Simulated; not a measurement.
Two G0W0 runs on BaTiO3 (R3m).

```yaml
crystal:
  lattice:
    - [2.82737, 1.63238, 2.31839]
    - [-2.82737, 1.63238, 2.31839]
    - [0.00000, -3.26476, 2.31839]
  atoms:
    - { symbol: Ba, position: [0.00000, 0.00000, 0.00000] }
    - { symbol: Ti, position: [0.48450, 0.48450, 0.48450] }
    - { symbol: O, position: [0.50860, 0.50860, 0.01750] }
    - { symbol: O, position: [0.01750, 0.50860, 0.50860] }
    - { symbol: O, position: [0.50860, 0.01750, 0.50860] }
```

The cell and positions come from the Crystallography Open Database and are kept as given unless a step says otherwise. Spin-orbit coupling is left out unless a run names it.

The first (start LDA, 4×4×4 mesh, 267 empty bands, screening to 150 eV, PAW set soft_1 files; 1 × NVIDIA H100 80GB HBM3 (shared by 3 runs) with 4 threads of AMD EPYC 7R13 (Zen 3), shared host) gave, on its mesh: starting gap 2.35 eV, G0W0 gap 4.10 eV, RPA ε∞ (mean) 5.70, 13 s.

The second changes start from LDA to LDA+U(Ti-d,1). What does it give?

It gave: starting gap 2.44 eV, G0W0 gap 4.04 eV, RPA ε∞ (mean) 5.62, 8.5 s. The G0W0 gap moves by −0.06 eV, +0.08 eV from the start and −0.14 eV from the correction. Σc changes by +0.01 eV at the valence top and −0.02 eV at the conduction bottom, and Σx − Vxc between them by −0.11 eV.

Limits: not at the basis limit; no spin-orbit coupling; coarse k mesh.

[Paths, hosts, dates, memory and timing lines, banners, echoed tables and standing remarks are left out of the program output.]

[Logs are printed without paths, hosts, clocks, repeated set-up lines and the standing remarks that a program may print on its own settings, such as how far it seeks lower states.]

[Runs of the session that timed out or met a known fault of the program may be left out.]

[Cells called generated may have been cut or substituted from an entry of the Crystallography Open Database or the Materials Project.]

[Hosts, paths, dates, database ids (printed as entryN), source tags and the programs' standing remarks are cut or masked in the printed files.]
